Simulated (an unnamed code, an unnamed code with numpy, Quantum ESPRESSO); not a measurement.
# NaHO: band edges in two programs, part 4 of 5

Aim: do two plane-wave programs agree on the gap, masses and deformation potentials of NaHO?

Quantum ESPRESSO 7.5 and the unnamed code; DFT PBEsol, scalar-relativistic, plane waves, GBRV ultrasoft pseudopotentials (the session's first sound run).

So far, electron density-of-states mass at 300 K (m_e): step 5 (transport from the interpolated bands, Quantum ESPRESSO) 0.435.

## (7) Zone-centre phonons and dielectric response, Quantum ESPRESSO (continued)

Normalised displacements of the dynamical-matrix file; no sum rule. Modes at Γ, with each element's share of the kinetic energy:

```
mode  frequency (cm⁻¹)     symmetry  Na %  H %  O %
   1              -4.3  A_1 L_1 I+R    58    3   40
   2              -3.2    E L_3 I+R    57    3   40
   3              -3.2    E L_3 I+R    57    3   40
   4             142.7  A_1 L_1 I+R    42    3   54
   5             218.9    E L_3 I+R    39    1   60
   6             218.9    E L_3 I+R    39    1   60
   7             713.7    E L_3 I+R     3   97    0
   8             713.7    E L_3 I+R     3   97    0
   9            3737.2  A_1 L_1 I+R     0   94    6
```

Displacements in mode 4 (142.7 cm⁻¹), the largest set to 1:
```
Na1  0.00  0.00 -0.74
H2   0.00  0.00  1.00
O3   0.00  0.00  1.00
```

Displacements in mode 7 (713.7 cm⁻¹), the largest set to 1:
```
Na1  0.00  0.04  0.00
H2   0.00 -1.00  0.00
O3   0.00  0.01  0.00
```

The principal values of the ε∞ are 2.40, 2.56 and 2.56. Mean Born charge (rows field, columns displacement), before the sum rule: Na1 1.02, H2 0.29, O3 -1.30 e.

## (8) Modes, infrared intensities and the static constant, Quantum ESPRESSO

The dynamical matrix is diagonalised with the sum rule, and the modes' dipoles give the ionic part of the static constant.

dynmat.in reads:

```
&INPUT
  fildyn = 'g.dyn'
  asr    = 'simple'
  fileig = 'dynmat.eig'
  lperm  = .true.
/
```

Started as:

```console
> dynmat.x -in dynmat.in > dynmat.out
```

Numbers of over 12 decimals in the logs are rounded to 6 here.

The log of the run:

```text
[banner, memory and clock lines left out]
Program DYNMAT v.7.5

     Reading Dynamical Matrix from file g.dyn
     ...Force constants read
     ...epsilon and Z* read
     A direction for q was not specified:TO-LO splitting will be absent

     Polarizability (A^3 units)
     multiply by 0.665377 for Clausius-Mossotti correction
         3.749340    0.000000   -0.000000
        -0.000000    3.749340    0.000000
         0.000000    0.000000    3.352024

     IR activities are in (D/A)^2/amu units

# mode   [cm-1]    [THz]      IR
    1     -0.00   -0.0000    0.0000
    2     -0.00   -0.0000    0.0000
    3      0.00    0.0000    0.0000
    4    142.80    4.2810    2.4037
    5    218.88    6.5619    4.3143
    6    218.88    6.5619    4.3143
    7    713.95   21.4037    2.4641
    8    713.95   21.4037    2.4641
    9   3737.21  112.0388    0.9833

Electronic dielectric permittivity tensor (relative, adimensional)
         2.563968    0.000000   -0.000000
        -0.000000    2.563968    0.000000
         0.000000    0.000000    2.398235

 ... with zone-center polar mode contributions
         9.281612    0.000000   -0.000000
         0.000000    9.281612    0.000000
        -0.000000    0.000000   10.748765

0    -0.000000   0.000000   )
 ( -0.000138   0.000000    -0.999242   0.000000    -0.000000   0.000000   )
 (  0.000001  -0.000000     0.008301  -0.000000    -0.000000   0.000000   )
     freq (    9) =     112.038830 [THz] =    3737.213102 [cm-1]
 ( -0.000000   0.000000    -0.000000   0.000000    -0.000096   0.000000   )
 ( -0.000000   0.000000    -0.000000   0.000000    -0.998012   0.000000   )
 (  0.000000   0.000000     0.000000   0.000000     0.063017   0.000000   )
 **************************************************************************
```

Unit eigenvectors of the mass-weighted matrix after the sum rule; no LO-TO term. Modes at Γ, with each element's share of the kinetic energy:

```
mode  frequency (cm⁻¹)     symmetry  Na %  H %  O %
   1               0.0  A_1 L_1 I+R    57    3   40
   2               0.0    E L_3 I+R    57    3   40
   3               0.0    E L_3 I+R    57    3   40
   4             142.8  A_1 L_1 I+R    43    3   54
   5             218.9    E L_3 I+R    39    1   60
   6             218.9    E L_3 I+R    39    1   60
   7             714.0    E L_3 I+R     3   97    0
   8             714.0    E L_3 I+R     3   97    0
   9            3737.2  A_1 L_1 I+R     0   94    6
```

Each mode apart, no LO-TO term. Infrared lines, with heights relative to the strongest:

```
position (cm⁻¹)  lines merged        label  IR intensity, relative
            143             1  A_1 L_1 I+R                      28
            219             2    E L_3 I+R                     100
            714             2    E L_3 I+R                      57
           3737             1  A_1 L_1 I+R                      11
```

ε₀ (ions relaxed, fixed cell):

```
 9.28  0.00  0.00
 0.00  9.28  0.00
 0.00  0.00 10.75
```

The highest mode in this list at Γ, 3737.2 cm⁻¹, is mostly motion of H (94 % of the kinetic energy). The strongest infrared line lies at 219 cm⁻¹ (E L_3 I+R), followed by 714 (E L_3 I+R) and 143 (A_1 L_1 I+R).

## (9) Bands over the whole zone, the unnamed code

This step: DFT PBEsol, scalar-relativistic, plane waves, PAW; PAW set soft_1 (unnamed code).

input.yaml reads:

```yaml
crystal:
  lattice:
    - [1.8785857212, 1.0846019719, 2.464247079]
    - [-1.8785857212, 1.0846019719, 2.464247079]
    - [0.0, -2.1692039437, 2.464247079]
  atoms:
    - { symbol: Na, position: [0.0188015662, 0.0188015662, 0.0188015662] }
    - { symbol: H, position: [0.6130740889, 0.6130740889, 0.6130740889] }
    - { symbol: O, position: [0.4813293449, 0.4813293449, 0.4813293449] }
kpoints:
  mp_grid: { grid: [9, 9, 9] }
  band_path:
    path:
      - [[0.0, 0.0, 0.0], [0.5, 0.5, 0.5], [0.70418732, 0.29581268, 0.5]]
      - [[0.5, -0.29581268, 0.29581268], [0.5, 0.0, 0.0], [0.0, 0.0, 0.0], [0.39790634, -0.39790634, 0.0]]
      - [[0.60209366, 0.0, 0.39790634], [0.5, 0.0, 0.5], [0.0, 0.0, 0.0]]
    npoints: 8
hamiltonian:
  xc: pbesol
  pseudopotentials: { kind: paw, paw: { folder: soft_1 }, xc_functional: pbe }
scf:
  occupations: { method: gaussian, width: 0.01 }
  n_extra_bands: 9
output:
  eigenvalues: true
  boltztrap: { nscf_kmesh: [12, 12, 12] }
checkpoint:
  read: start.run
  write: ck
  compress: false
  write_wavefunctions: false
  write_every: 100000
```

Started as:

```console
> dft run input.yaml --threads 4 --pin off --max-ram 9216MiB --backend cpu --events-out ev --progress --plain --runs-dir out
```

The log of the run:

```text
Warning: checkpoint.read: basis.xc_grid differs: saved 2, current 1 (points along each axis for each point of the dense box; where the key is left out runs that use forces, runs that use the stress, dielectric runs by a finite field, finite-displacement phonons, runs of phonons.displacement_patterns under a GGA or a meta-GGA, phonons by method: dfpt, dielectric runs by the response, runs on support functions, runs on [...]
[...]
--- Band table (eV; the first three rows and the last of 85) ---
  k-point 0: bands = [... 4 lower, -15.1636, -1.2755, 1.9932, 1.9932, 5.3743, 15.1680, 15.1680, 15.6666, ... 5 higher]
  k-point 1: bands = [... 4 lower, -15.1157, -1.3644, 1.7027, 1.9813, 5.8182, 14.2102, 15.3164, 16.2366, ... 5 higher]
  k-point 2: bands = [... 4 lower, -14.9947, -1.6131, 1.1961, 1.9513, 6.7647, 13.0155, 15.6742, 16.7263, ... 5 higher]
  k-point 84: bands = [... 4 lower, -14.5577, -3.1702, 1.3047, 1.3879, 9.4153, 12.3086, 14.8016, 15.5334, ... 5 higher]
[key lines of the parts left out:]
SCF converged after 2 iterations
Free energy (F): -2053.706569 eV
Fermi energy:    3.683752 eV
```

Run time: 0.95 s. Hardware: 4 threads; peak memory 0.42 GiB.

This step gave:

| Quantity | Value |
| --- | --- |
| free energy | -2053.7066 eV |
| energy per atom | -684.5689 eV |
| volume per atom | 10.04 Å³/atom |
| gap on the ground-state mesh | 3.381 eV |
| direct gap on the ground-state mesh | 3.381 eV |

Electronic bands along the path, in eV, zero at the Fermi level of the run; v1 is the highest filled band, c1 the lowest empty one:

```
     point     v3     v2     v1    c1
         Γ  -4.96  -1.69  -1.69  1.69
   halfway  -6.08  -2.01  -2.01  4.08
         T  -6.92  -2.29  -2.29  5.53
   halfway  -6.76  -2.46  -2.34  6.00
        H2  -6.38  -2.65  -2.52  6.64
jump to H0  -6.38  -2.65  -2.52  6.64
   halfway  -5.92  -2.90  -2.30  5.81
         L  -5.86  -3.04  -1.79  4.79
   halfway  -5.38  -2.60  -1.74  3.33
         Γ  -4.96  -1.69  -1.69  1.69
   halfway  -5.40  -2.95  -1.94  4.11
        S0  -6.13  -2.80  -2.30  6.29
jump to S2  -6.13  -2.80  -2.30  6.29
   halfway  -6.23  -2.61  -2.34  6.37
         F  -6.26  -2.53  -2.35  6.37
   halfway  -5.71  -2.26  -2.14  4.11
         Γ  -4.96  -1.69  -1.69  1.69
```

The electronic bands as a text plot (rows in eV; labels by their first letter):

```
    6.4 |             ++++++                       ++++++
    5.8 |        +++++      +                    ++      +
    5.2 |       +            ++                           +
    4.7 |      +               +++             ++
    4.1 |    ++                   ++          +            +
    3.5 |                           +        +
    3.0 |   +                        ++                     ++
    2.4 |  +                           +   ++                 +
    1.8 |++                             +++                    ++
    1.3 |
    0.7 |
    0.1 |
   -0.4 |
   -1.0 |
   -1.6 |***                   **************                 ***
   -2.1 |   ***********     ***      ***  *********************
   -2.7 |             ********    ***        **    *******
   -3.3 |                     ****             ****
   -3.8 |
   -4.4 |
   -4.9 |**                          *********                ***
   -5.5 |  **                     ***         ***          ***
   -6.1 |    **          *********               **********
   -6.6 |      **********
         Γ         T   H|H      L        Γ        S|S F         Γ
```

On this path the gap is direct, 3.38 eV, with the valence top at Γ and the conduction bottom at Γ.

## (10) Effective masses, the unnamed code

input.yaml, the sections that differ from step 9:

```yaml
kpoints:
  mp_grid: { grid: [9, 9, 9] }
output:
  eigenvalues: true
  eigenstates:
    kpoints:
      - [0.0, 0.0, 0.0]
      - [0.00239189, -0.00239189, 0.0]
      - [0.001380958, 0.001380958, -0.002761916]
      - [0.003137577, 0.003137577, 0.003137577]
      - [0.002667806, -0.000714837, -0.00195297]
      - [0.000714837, -0.002667806, 0.00195297]
      - [0.003909923, 0.00052728, 0.002218602]
      - [-0.00052728, -0.003909923, -0.002218602]
      [... 98 more points cut here ...]
# crystal, hamiltonian, scf, checkpoint: as in step 9
```

The log of the run:

```text
[...]
Crystal: 3 atoms, lattice volume = 30.126 Å³
Basis set: ecut = 420 eV, 603 PW (Γ)
Bands: 17, of which v1, the nominal top of the filled ones, is band 8 counted from 1 (7 counted from 0)
Symmetry: 6 space group operations
[...]
k-points: 85 of 729 (time reversal used)
[...]
--- Band table (eV; the first three rows and the last of 85) ---
  k-point 0: bands = [... 4 lower, -15.1636, -1.2755, 1.9932, 1.9932, 5.3743, 15.1680, 15.1680, 15.6666, ... 5 higher]
  k-point 1: bands = [... 4 lower, -15.1157, -1.3644, 1.7027, 1.9813, 5.8182, 14.2102, 15.3164, 16.2366, ... 5 higher]
  k-point 2: bands = [... 4 lower, -14.9947, -1.6131, 1.1961, 1.9513, 6.7647, 13.0155, 15.6742, 16.7263, ... 5 higher]
  k-point 84: bands = [... 4 lower, -14.5577, -3.1702, 1.3047, 1.3879, 9.4153, 12.3086, 14.8016, 15.5334, ... 5 higher]
[key lines of the parts left out:]
SCF converged after 2 iterations
Free energy (F): -2053.706569 eV
Fermi energy:    3.683752 eV
```

The job ended after 0.77 s (4 threads; peak memory 0.41 GiB).

Numbers from this step:

```yaml
gap: 3.381 eV
least_direct_gap_at_the_extrema: 3.381 eV
```

Principal masses from central differences at 0.008 and 0.03 1/Å; none where several bands meet, where no mass tensor could be fitted or where the gap at the point is too small for a parabola. Band extrema:

```
      band  point  k1  k2  k3  valleys in the zone  degeneracy  E - E_VBM (eV)  direct gap there (eV)  m1 (m_e)  m2 (m_e)  m3 (m_e)  DOS mass of one valley (m_e)  conductivity mass (m_e)  non-parabolicity (1/eV)
conduction      Γ   0   0   0                    1           1           3.381                  3.381     0.408     0.408     0.481                         0.431                     0.43                        -
   valence      Γ   0   0   0                    1           2               0                  3.381         -         -         -                             -                        -                        -
```

Cartesian directions of the cell. Directional masses, by row:

```
      band  point  branch from the edge  offset from the edge (eV)  m along 100 (m_e)  m along 010 (m_e)  m along 001 (m_e)  m along 110 (m_e)  m along 101 (m_e)  m along 011 (m_e)  m along 111 (m_e)
conduction      Γ                     1                          0              0.408              0.408              0.481              0.408              0.442              0.442               0.43
   valence      Γ                     1                          0               5.89               5.89               3.76               5.89               5.45               2.58               12.7
   valence      Γ                     2                          0              0.563              0.563               3.76              0.563               0.95               1.18              0.719
```

The refined gap is 3.381 eV, within a few meV of the value on the ground-state mesh.

## (11) Transport from the interpolated bands, the unnamed code

This step: DFT PBEsol, scalar-relativistic, plane waves, PAW; PAW set soft_1 (unnamed code with numpy post-processing).

This step gave:

| Item | Value |
| --- | --- |
| hole density-of-states mass at 300 K | 8.26 m_e, all valleys |
| electron density-of-states mass at 300 K | 0.436 m_e, all valleys; rough where light |
| gap used | 3.381 eV |

Mean of the diagonal. The Seebeck coefficient by n-type doping:

```
n-type doping (cm^-3)  300 K (μV/K)  600 K (μV/K)  900 K (μV/K)
               1.0e17          -584          -675          -729
               1.0e18          -386          -477          -531
               3.0e18          -294          -383          -436
               1.0e19          -198          -282          -334
               3.0e19             -          -195          -244
               1.0e20             -          -113          -153
               3.0e20         -31.5         -60.5         -88.1
               1.0e21         -11.7         -29.4           -44
```

Mean of the diagonal. Table of Seebeck coefficient by p-type doping:

```
p-type doping (cm^-3)  300 K (μV/K)  600 K (μV/K)  900 K (μV/K)
               1.0e17           966          1054          1095
               1.0e18           768           855           897
               3.0e18           673           760           802
               1.0e19           569           657           698
               3.0e19           475           562           604
               1.0e20           372           459           500
               3.0e20           281           365           406
               1.0e21           188           264           303
```

Settings: bands on 12×12×12 points, 1105 star functions (5 a point), sums on 63×63×63; no shift of the gap.

The thermal density-of-states mass of electrons, 0.44 mₑ, agrees with 0.43 mₑ from the curvature and the valley count.

## (12) Deformation potentials, the unnamed code

This step gave:

```
modulus for uniform scaling (Voigt)     : 31.6 GPa
conduction volume potential             : -1.935 eV, from the deepest semicore band
valence volume potential                : 1.606 eV, from the deepest semicore band
longitudinal constants                  : 34.9, 34.9, 48.8 GPa, along x, y and z of the run's Cartesian frame, ions relaxed
effective acoustic potentials           : 1.86, 1.72 eV, electrons and holes, as the scattering model takes them: the volume part, with a shear part where a uniaxial potential or b and d were obtained; below cubic symmetry the r.m.s. over the strain directions that were run, each counted once
bulk modulus                            : 30.7 GPa
volume deformation potential of the gap : -3.542 eV, dE_gap/dlnV
pressure coefficient of the gap         : 110 meV/GPa
```

(Part 4 of 5 ends here.)

[Launcher and loader lines and one remark on files are left out of these logs.]

[Logs are printed without paths, hosts, clocks, repeated set-up lines and the standing remarks that a program may print on its own settings, such as how far it seeks lower states.]

[Hosts, paths, dates, database ids (printed as entryN), source tags and the programs' standing remarks are cut or masked in the printed files.]
